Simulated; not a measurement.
## TiPd (P4/mmm) as a conductor: channels at the Fermi level

Wanted: the ballistic conductance of TiPd (P4/mmm) along low-index directions, as a figure of merit for narrow wires.

Program: an electronic-structure code. Level of theory: plane-wave DFT, r2SCAN, PAW files; ballistic transport by layer matching (Landauer), zero bias. Results are calculated unless marked as measured.

This is a report of a sequence of runs, with most program output left out.

### 1. Set-up

Symmetry: P4/mmm, No. 123, tetragonal system. The conventional cell has a = 2.815 Å, b = 2.815 Å, c = 3.866 Å, α = 90.00°, β = 90.00°, γ = 90.00°. Nearest to Ti lie 8 Pd at 2.77 Å and 4 Ti at 2.81 Å. Nearest to Pd lie 8 Ti at 2.77 Å and 4 Pd at 2.81 Å. Farther neighbours are not listed.

### 2. Ground state

A single point of the primitive cell comes first: the pressure and the density of states show where the cell and the Fermi level stand, and the states by energy give velocity sums over the whole Fermi surface.

Contents of input.yaml:

```yaml
crystal:
  lattice:
    - [2.81470904, 0.0, 0.0]
    - [0.0, 2.81470904, 0.0]
    - [0.0, 0.0, 3.86576424]
  atoms:
    - { symbol: Ti, position: [0.0, 0.0, 0.0] }
    - { symbol: Pd, position: [0.5, 0.5, 0.5] }
hamiltonian:
  xc: r2scan
scf:
  occupations: { method: fermi_dirac, width: 0.05 }
kpoints:
  mp_grid: { grid: [14, 14, 11] }
output:
  states_by_energy: { minimum_broadening: 0.025 }
  dos: { projected: false, e_range: [-8, 6], de: 0.05 }
  forces: true
  stress: true
```

Launch:

```sh
$ dft run input.yaml --threads 2 --pin off --max-ram 4096MiB --backend cpu --events-out ev --progress --plain --runs-dir out
```

Run time: 1.7 min. Hardware: 2 threads of Arm Neoverse V2, shared host; peak memory 0.96 GiB.

This step gave:

| Quantity | Value |
| --- | --- |
| free energy | -9491.1816 eV |
| energy at zero smearing | -9491.1717 eV |
| Fermi energy | 17.68 eV |
| pressure | -0.1916 GPa |

The density of states has structure finer than the step of the table below, so its rows give means over 0.2 eV, whole bins alone (the curve runs from -8 to 1.35 eV). Peaks (eV: height): -4.55: 4.98, -3.95: 3.17, -3.05: 4.41, 0.20: 2.53, 1.25: 4.05.

Cut short of the highest computed levels, where the bands run out. Density of states against energy, zero at the Fermi level; means over each step:

energy (eV), density of states (states/eV a cell) and a bar:
```
     -7.8       0.00 
     -7.6       0.02 
     -7.4       0.07 
     -7.2       0.10 #
     -7.0       0.13 #
     -6.8       0.16 #
     -6.6       0.19 #
     -6.4       0.22 #
     -6.2       0.27 ##
     -6.0       0.34 ##
     -5.8       0.54 ####
     -5.6       0.94 ######
     -5.4       2.09 #############
     -5.2       3.20 #####################
     -5.0       4.47 #############################
     -4.8       4.33 ############################
     -4.6       4.64 ##############################
     -4.4       3.57 #######################
     -4.2       3.16 ####################
     -4.0       2.74 ##################
     -3.8       2.51 ################
     -3.6       3.35 ######################
     -3.4       3.66 ########################
     -3.2       3.55 #######################
     -3.0       4.01 ##########################
     -2.8       2.29 ###############
     -2.6       1.82 ############
     -2.4       1.37 #########
     -2.2       1.24 ########
     -2.0       0.96 ######
     -1.8       0.89 ######
     -1.6       0.87 ######
     -1.4       1.02 #######
     -1.2       1.14 #######
     -1.0       1.28 ########
     -0.8       1.42 #########
     -0.6       1.94 #############
     -0.4       2.24 ###############
     -0.2       2.17 ##############
      0.0       2.32 ###############
      0.2       2.47 ################
      0.4       2.25 ###############
      0.6       1.91 ############
      0.8       1.62 ##########
      1.0       1.81 ############
      1.2       3.31 #####################
```

The pressure of -0.19 GPa shows that this functional would shrink the cell, by an amount that the stiffness sets; the lattice is kept as given.

### 3. Current along the normal of (001)

The cell is set up so that its first two vectors span the (001) plane. A perfect crystal passes every channel, so the count of right-moving states at the Fermi level is the result. The mesh across the current, 30×30, is finer than the density's, because channels open and close sharply across the zone. Energies from -0.27 to 0.27 eV in steps of 0.036 eV cover the slope of the Fermi function at 300 K, so the program can form a conductance.

input.yaml, the sections that differ from step 2:

```yaml
kpoints:
  mp_grid: { grid: [14, 14, 10] }
output:
  transmission:
    leads: [[0, 0]]
    kmesh: [30, 30]
    e_range: [-0.27, 0.27]
    de: 0.036
# crystal, hamiltonian, scf: as in step 2
```

Wall time 1.7 min (2 threads); peak memory 0.45 GiB; 3.2 min of CPU time.

Numbers from this step:

```
free energy                                : -9491.1801 eV
energy at zero smearing                    : -9491.1700 eV
Fermi energy                               : 17.67 eV
cell area                                  : 7.923 Å²
ballistic conductance of the lead          : 1.17e15 S/m²
estimated errors of the lead's conductance : 0, 4, 0 % (band edges, k-mesh, distance from neutral)
lead conductance per cell                  : 1.193 G₀
```

Per spin. Table of open channels, zone mean, lead by energy, zero at the Fermi level:

| energy (eV) | open channels, zone mean, lead |
| --- | --- |
| -0.270 | 1.26 |
| -0.234 | 1.23 |
| -0.198 | 1.19 |
| -0.162 | 1.18 |
| -0.126 | 1.18 |
| -0.090 | 1.20 |
| -0.054 | 1.21 |
| -0.018 | 1.19 |
| 0.018 | 1.17 |
| 0.054 | 1.2 |
| 0.090 | 1.19 |
| 0.126 | 1.17 |
| 0.162 | 1.16 |
| 0.198 | 1.17 |
| 0.234 | 1.16 |
| 0.270 | 1.14 |

Open channels over k1 and k2. At -0.0180 eV from the Fermi level (the log's summary may quote the solved energy on the other side of it).

Ten even steps from '0' (0.00) to '9' (3.00), each cell a mean:
```
999998533333333333333333589999
999843333333333333333333334899
997333333333333333333333333379
983333333333233333233333333338
743333333333013331033333333334
633333333333023332033333333333
333333333333333333333333333333
533333333333333333333333333333
733333000333333333333300033333
933333313333333333333331333333
933333333333333333333333333333
933333323333333333333332333333
833333101333333333333310133333
633333222333333333333322233333
333333333333333333333333333333
533333333333133333133333333333
733333333333003330033333333333
973333333333133333133333333337
995333333333333333333333333359
999733333333333333333333333799
999986433333333333333333468999
999999955335588888553355999999
```
Columns: k1 (b1) from -0.5 to 0.467; rows upwards: k2 (b2) from -0.5 to 0.467.

K parallel (0, 0); listed up to 1.5 Å⁻¹. The Im kz of the slowest decaying states by energy, zero at the Fermi level:

| energy (eV) | decay 1 (Å⁻¹) | decay 2 (Å⁻¹) | decay 3 (Å⁻¹) | decay 4 (Å⁻¹) |
| --- | --- | --- | --- | --- |
| -0.270 | 0.291 | 0.545 | 0.594 | 1.05 |
| -0.234 | 0.312 | 0.541 | 0.591 | 1.05 |
| -0.198 | 0.331 | 0.536 | 0.589 | 1.05 |
| -0.162 | 0.348 | 0.532 | 0.586 | 1.05 |
| -0.126 | 0.365 | 0.528 | 0.583 | 1.06 |
| -0.090 | 0.380 | 0.523 | 0.580 | 1.06 |
| -0.054 | 0.394 | 0.518 | 0.577 | 1.06 |
| -0.018 | 0.407 | 0.514 | 0.574 | 1.06 |
| 0.018 | 0.420 | 0.509 | 0.570 | 1.06 |
| 0.054 | 0.432 | 0.503 | 0.567 | 1.06 |
| 0.090 | 0.444 | 0.498 | 0.563 | 1.06 |
| 0.126 | 0.455 | 0.492 | 0.559 | 1.06 |
| 0.162 | 0.465 | 0.487 | 0.556 | 1.06 |
| 0.198 | 0.475 | 0.481 | 0.552 | 1.06 |
| 0.234 | 0.474 | 0.485 | 0.548 | 1.06 |
| 0.270 | 0.468 | 0.494 | 0.544 | 1.06 |

The program's largest error estimate for it is 4 %, from the k-mesh.

By hand: G/A = G0 N/A = 7.748×10⁻⁵ S × 1.193 / 7.923×10⁻²⁰ m² = 1.17×10¹⁵ S/m², with N the thermal mean of the channels per spin.

### 4. Current along the normal of (100)

The cell is set up so that its first two vectors span the (100) plane. A perfect crystal passes every channel, so the count of right-moving states at the Fermi level is the result.

This run holds the same structure in another cell (b 2.815 → 3.866 Å, c 3.866 → 2.815 Å).

Contents of input.yaml:

```yaml
crystal:
  lattice:
    - [2.81470904, 0.0, 0.0]
    - [0.0, 3.86576424, 0.0]
    - [0.0, 0.0, 2.81470904]
  atoms:
    - { symbol: Ti, position: [0.0, 0.0, 0.0] }
    - { symbol: Pd, position: [0.5, 0.5, 0.5] }
hamiltonian:
  xc: r2scan
scf:
  occupations: { method: fermi_dirac, width: 0.05 }
kpoints:
  mp_grid: { grid: [14, 10, 14] }
output:
  transmission:
    leads: [[0, 0]]
    kmesh: [30, 22]
    e_range: [-0.27, 0.27]
    de: 0.036
```

Elapsed: 7.2 min, on 2 threads; peak memory 0.45 GiB.

Numbers from this step:

| Property | Result |
| --- | --- |
| cell area | 10.88 Å² |
| ballistic conductance of the lead | 1.09e15 S/m² |
| estimated errors of the lead's conductance | 0, 3.7, 0.1 % (band edges, k-mesh, distance from neutral) |
| lead conductance per cell | 1.524 G₀ |

Per spin. The open channels, zone mean, lead by energy, zero at the Fermi level:

| energy (eV) | open channels, zone mean, lead |
| --- | --- |
| -0.270 | 1.43 |
| -0.234 | 1.42 |
| -0.198 | 1.39 |
| -0.162 | 1.39 |
| -0.126 | 1.42 |
| -0.090 | 1.46 |
| -0.054 | 1.5 |
| -0.018 | 1.55 |
| 0.018 | 1.52 |
| 0.054 | 1.56 |
| 0.090 | 1.55 |
| 0.126 | 1.58 |
| 0.162 | 1.6 |
| 0.198 | 1.65 |
| 0.234 | 1.65 |
| 0.270 | 1.65 |

Open channels over k1 and k2. At -0.0180 eV from the Fermi level (the log's summary may quote the solved energy on the other side of it).

Ten even steps from '0' (0.00) to '9' (4.00):
```
922222252222557575522225222222
222222222222222222222222222222
222222022222222222222222022222
552200022222225552222222000225
552200022222225552222222000225
555552777222255055222277725555
777777555575027272057555577777
777777752225022222052225777777
777777722225522222552222777777
777777722222222222222222777777
777777722222222222222222777777
777777722222222222222222777777
777777722225522222552222777777
777777752225022222052225777777
777777555575027272057555577777
555552777222255055222277725555
552200022222225552222222000225
552200022222225552222222000225
222222022222222222222222022222
222222222222222222222222222222
922222252222557575522225222222
722222255225577777552255222222
```
Columns: k1 (b1) from -0.5 to 0.467; rows upwards: k2 (b2) from -0.5 to 0.455.

K parallel (0, 0); listed up to 1.5 Å⁻¹. The Im kz of the slowest decaying states by energy, zero at the Fermi level:

| energy (eV) | decay 1 (Å⁻¹) | decay 2 (Å⁻¹) | decay 3 (Å⁻¹) | decay 4 (Å⁻¹) |
| --- | --- | --- | --- | --- |
| -0.270 | 0.210 | 0.675 | 0.683 | 0.756 |
| -0.234 | 0.0422 | 0.216 | 0.680 | 0.685 |
| -0.198 | 0.128 | 0.220 | 0.684 | 0.688 |
| -0.162 | 0.171 | 0.224 | 0.688 | 0.690 |
| -0.126 | 0.202 | 0.226 | 0.692 | 0.692 |
| -0.090 | 0.227 | 0.229 | 0.695 | 0.696 |
| -0.054 | 0.230 | 0.247 | 0.697 | 0.700 |
| -0.018 | 0.232 | 0.264 | 0.699 | 0.704 |
| 0.018 | 0.233 | 0.279 | 0.701 | 0.701 |
| 0.054 | 0.233 | 0.292 | 0.693 | 0.704 |
| 0.090 | 0.234 | 0.303 | 0.686 | 0.706 |
| 0.126 | 0.234 | 0.313 | 0.678 | 0.708 |
| 0.162 | 0.233 | 0.321 | 0.670 | 0.710 |
| 0.198 | 0.233 | 0.329 | 0.662 | 0.712 |
| 0.234 | 0.232 | 0.335 | 0.654 | 0.714 |
| 0.270 | 0.232 | 0.340 | 0.646 | 0.716 |

The ballistic conductance of the lead is 1.1e15 S/m², 7.0 % under the 1.2e15 S/m² of the last finished run, no more than the error estimates, leads' steps apart, of 4 and 3.7 % together.

### 5. Current along the normal of (110)

The cell is set up so that its first two vectors span the (110) plane. A perfect crystal passes every channel, so the count of right-moving states at the Fermi level is the result.

System of this step: TiPd. It takes space group P4/mmm (No. 123, tetragonal). The conventional cell has a = 2.815 Å, b = 2.815 Å, c = 3.866 Å, α = 90.00°, β = 90.00°, γ = 90.00°. Ti has 8 Pd at 2.77 Å and 4 Ti at 2.81 Å nearest. Nearest to Pd lie 8 Ti at 2.77 Å and 4 Pd at 2.81 Å. built on the (1 1 0) plane. Farther neighbours are not listed.

Contents of input.yaml:

```yaml
crystal:
  lattice:
    - [3.86576424, 0.0, 0.0]
    - [0.0, 3.9805996985, 0.0]
    - [0.0, 0.0, 3.9805996985]
  atoms:
    - { symbol: Ti, position: [0.0, 0.0, 0.0] }
    - { symbol: Pd, position: [0.5, 0.5, 0.0] }
    - { symbol: Pd, position: [0.5, 0.0, 0.5] }
    - { symbol: Ti, position: [0.0, 0.5, 0.5] }
hamiltonian:
  xc: r2scan
scf:
  occupations: { method: fermi_dirac, width: 0.05 }
kpoints:
  mp_grid: { grid: [10, 10, 10] }
output:
  transmission:
    leads: [[0, 0]]
    kmesh: [22, 22]
    e_range: [-0.27, 0.27]
    de: 0.036
```

Wall time 16 min (2 threads); peak memory 0.59 GiB.

This step gave:

```yaml
free_energy: -18982.3615 eV
energy_at_zero_smearing: -18982.3405 eV
cell_area: 15.39 Å²
ballistic_conductance_of_the_lead: 1.10e15 S/m²
estimated_errors_of_the_lead_s_conductance: 0, 4.7, 0.2 % (band edges, k-mesh, distance from neutral)
lead_conductance_per_cell: 2.180 G₀
```

Per spin. Table of open channels, zone mean, lead by energy, zero at the Fermi level:

| energy (eV) | open channels, zone mean, lead |
| --- | --- |
| -0.270 | 2.04 |
| -0.234 | 2.02 |
| -0.198 | 1.97 |
| -0.162 | 2 |
| -0.126 | 2.02 |
| -0.090 | 2.03 |
| -0.054 | 2.07 |
| -0.018 | 2.18 |
| 0.018 | 2.19 |
| 0.054 | 2.20 |
| 0.090 | 2.19 |
| 0.126 | 2.19 |
| 0.162 | 2.34 |
| 0.198 | 2.45 |
| 0.234 | 2.40 |
| 0.270 | 2.46 |

Open channels over k1 and k2. At -0.0180 eV from the Fermi level (the log's summary may quote the solved energy on the other side of it).

Values, 12 rows by 16 columns, each cell a mean:
```
3.75 1.40 0.10 1.42 2.64 3.91 4.00 4.00 4.00 4.00 4.00 3.64 2.36 0.98 0.00 2.25
1.47 0.45 0.36 0.30 1.40 3.83 4.00 4.00 4.00 4.00 4.00 3.31 0.88 0.35 0.36 0.50
1.55 1.25 1.00 0.93 1.05 2.90 2.64 3.03 3.58 2.88 2.69 2.45 0.95 0.98 1.00 1.40
2.27 1.98 2.06 1.00 1.23 3.51 2.27 2.27 2.67 2.27 2.44 3.10 1.13 1.23 2.02 2.12
2.00 2.00 1.97 1.44 2.02 2.71 2.00 2.00 2.00 2.00 2.08 2.78 1.62 1.65 2.00 2.00
2.00 2.00 2.00 2.00 3.27 2.18 2.00 2.00 2.00 2.00 2.00 2.73 2.73 2.00 2.00 2.00
2.00 2.00 2.00 1.83 2.53 2.43 2.00 2.00 2.00 2.00 2.04 2.69 2.11 1.96 2.00 2.00
2.00 2.00 2.18 1.06 1.75 3.34 2.36 2.10 2.00 2.20 2.49 3.17 1.43 1.31 2.20 2.00
2.27 1.68 1.30 1.00 1.00 2.88 1.91 2.57 3.61 2.32 2.04 2.50 1.00 1.07 1.28 1.98
1.08 0.82 0.82 0.62 1.20 3.55 3.73 3.73 3.73 3.73 3.73 3.00 0.80 0.77 0.82 0.82
2.78 0.66 0.02 0.58 2.14 3.88 4.00 4.00 4.00 4.00 4.00 3.50 1.77 0.25 0.00 1.06
3.70 1.32 0.18 2.00 2.98 3.96 4.00 4.00 4.00 4.00 4.00 3.83 2.56 1.64 0.00 2.12
```
Columns: k1 (b1) from -0.5 to 0.455; rows upwards: k2 (b2) from -0.5 to 0.455.

K parallel (0, 0); listed up to 1.5 Å⁻¹. Im kz of the slowest decaying states against energy, zero at the Fermi level:

| energy (eV) | decay 1 (Å⁻¹) | decay 2 (Å⁻¹) | decay 3 (Å⁻¹) | decay 4 (Å⁻¹) |
| --- | --- | --- | --- | --- |
| -0.270 | 0.228 | 0.349 | 0.553 | 0.635 |
| -0.234 | 0.233 | 0.343 | 0.551 | 0.629 |
| -0.198 | 0.237 | 0.336 | 0.548 | 0.624 |
| -0.162 | 0.241 | 0.329 | 0.546 | 0.619 |
| -0.126 | 0.245 | 0.323 | 0.543 | 0.613 |
| -0.090 | 0.249 | 0.315 | 0.540 | 0.607 |
| -0.054 | 0.253 | 0.308 | 0.537 | 0.601 |
| -0.018 | 0.256 | 0.300 | 0.534 | 0.594 |
| 0.018 | 0.260 | 0.292 | 0.530 | 0.587 |
| 0.054 | 0.263 | 0.284 | 0.526 | 0.580 |
| 0.090 | 0.266 | 0.275 | 0.522 | 0.573 |
| 0.126 | 0.266 | 0.269 | 0.518 | 0.565 |
| 0.162 | 0.256 | 0.272 | 0.514 | 0.557 |
| 0.198 | 0.246 | 0.274 | 0.509 | 0.548 |
| 0.234 | 0.235 | 0.277 | 0.504 | 0.539 |
| 0.270 | 0.223 | 0.279 | 0.498 | 0.529 |

The ballistic conductance of the lead is 1.1e15 S/m², 1.1 % over the 1.1e15 S/m² of the last finished run, within the error estimates, leads' steps apart, of 3.7 and 4.7 %.

### 6. Current along the normal of (101)

The cell is set up so that its first two vectors span the (101) plane. A perfect crystal passes every channel, so the count of right-moving states at the Fermi level is the result.

System of this step: TiPd. The structure is tetragonal, space group P4/mmm (No. 123). The conventional cell has a = 2.815 Å, b = 2.815 Å, c = 3.866 Å, α = 90.00°, β = 90.00°, γ = 90.00°. Nearest to Ti lie 8 Pd at 2.77 Å and 4 Ti at 2.81 Å. Pd has 8 Ti at 2.77 Å and 4 Pd at 2.81 Å nearest. built on the (1 0 1) plane. Farther neighbours are not listed.

Contents of input.yaml:

```yaml
crystal:
  lattice:
    - [4.7819159486, 0.0, 0.0]
    - [0.0, 2.81470904, 0.0]
    - [1.4683541607, 0.0, 4.5508961972]
  atoms:
    - { symbol: Ti, position: [0.0, 0.0, 0.0] }
    - { symbol: Pd, position: [0.5, 0.5, 0.0] }
    - { symbol: Ti, position: [0.5, 0.0, 0.5] }
    - { symbol: Pd, position: [0.0, 0.5, 0.5] }
hamiltonian:
  xc: r2scan
scf:
  occupations: { method: fermi_dirac, width: 0.05 }
kpoints:
  mp_grid: { grid: [9, 14, 9] }
output:
  transmission:
    leads: [[0, 0]]
    kmesh: [18, 30]
    e_range: [-0.27, 0.27]
    de: 0.036
```

Run time: 13 min. Hardware: 2 threads; peak memory 0.71 GiB; 20 min of CPU time.

Numbers from this step:

* free energy: -18982.3647 eV
* energy at zero smearing: -18982.3448 eV
* cell area: 13.46 Å²
* ballistic conductance of the lead: 1.24e15 S/m²
* estimated errors of the lead's conductance: 0, 2.8, 0 % (band edges, k-mesh, distance from neutral)
* lead conductance per cell: 2.148 G₀

Per spin. Table of open channels, zone mean, lead by energy, zero at the Fermi level:

| energy (eV) | open channels, zone mean, lead |
| --- | --- |
| -0.270 | 2.08 |
| -0.234 | 2.09 |
| -0.198 | 2.08 |
| -0.162 | 2.07 |
| -0.126 | 2.03 |
| -0.090 | 2.07 |
| -0.054 | 2.13 |
| -0.018 | 2.15 |
| 0.018 | 2.16 |
| 0.054 | 2.17 |
| 0.090 | 2.17 |
| 0.126 | 2.18 |
| 0.162 | 2.21 |
| 0.198 | 2.26 |
| 0.234 | 2.25 |
| 0.270 | 2.20 |

Open channels over k1 and k2. At -0.0180 eV from the Fermi level (the log's summary may quote the solved energy on the other side of it).

Ten even steps from '_' (0.53) to '@' (4.00), each cell a mean:
```
======**%%@@######==######@@%%**====
==========++######==######++========
========..==**####%%####**==..======
======--..====####@@####====..--====
======----====--++%%++--====----====
==============....**....============
==============::::==::::============
==================::================
========::::....==--==....::::======
============::::++@@++::::==========
__::============##@@##============::
============----**@@**----==========
========::::....==++==....::::======
========--------==..==--------======
==============----==----============
==============....++....============
======----====::==##==::====----====
======::..====####@@####====..::====
========..==**####@@####**==..======
============######==######==========
======++**%%######==######%%**++====
%%%%**@@@@@@@@####==####@@@@@@@@**%%
```
Columns: k1 (b1) from -0.5 to 0.444; rows upwards: k2 (b2) from -0.5 to 0.467.

K parallel (0, 0); listed up to 1.5 Å⁻¹. Table of Im kz of the slowest decaying states by energy, zero at the Fermi level:

| energy (eV) | decay 1 (Å⁻¹) | decay 2 (Å⁻¹) | decay 3 (Å⁻¹) | decay 4 (Å⁻¹) |
| --- | --- | --- | --- | --- |
| -0.270 | 0.0942 | 0.520 | 0.602 | 0.609 |
| -0.234 | 0.0933 | 0.512 | 0.608 | 0.613 |
| -0.198 | 0.0837 | 0.505 | 0.606 | 0.622 |
| -0.162 | 0.0618 | 0.498 | 0.605 | 0.631 |
| -0.126 | 0.492 | 0.603 | 0.640 | 0.972 |
| -0.090 | 0.486 | 0.601 | 0.648 | 0.979 |
| -0.054 | 0.481 | 0.599 | 0.655 | 0.986 |
| -0.018 | 0.477 | 0.597 | 0.662 | 0.993 |
| 0.018 | 0.0138 | 0.474 | 0.595 | 0.669 |
| 0.054 | 0.0568 | 0.470 | 0.593 | 0.676 |
| 0.090 | 0.00968 | 0.0781 | 0.467 | 0.591 |
| 0.126 | 0.0150 | 0.0937 | 0.463 | 0.588 |
| 0.162 | 0.0164 | 0.106 | 0.459 | 0.586 |
| 0.198 | 0.0146 | 0.116 | 0.455 | 0.584 |
| 0.234 | 0.00752 | 0.123 | 0.451 | 0.581 |
| 0.270 | 0.128 | 0.445 | 0.578 | 0.710 |

The ballistic conductance of the lead is 1.2e15 S/m², 13 % over the 1.1e15 S/m² of the last finished run.

(Part 1 of 2 ends here.)

[Logs are printed without paths, hosts, clocks, repeated set-up lines and the standing remarks that a program may print on its own settings, such as how far it seeks lower states.]

[Hosts, paths, dates, database ids (printed as entryN), source tags and the programs' standing remarks are cut or masked in the printed files.]
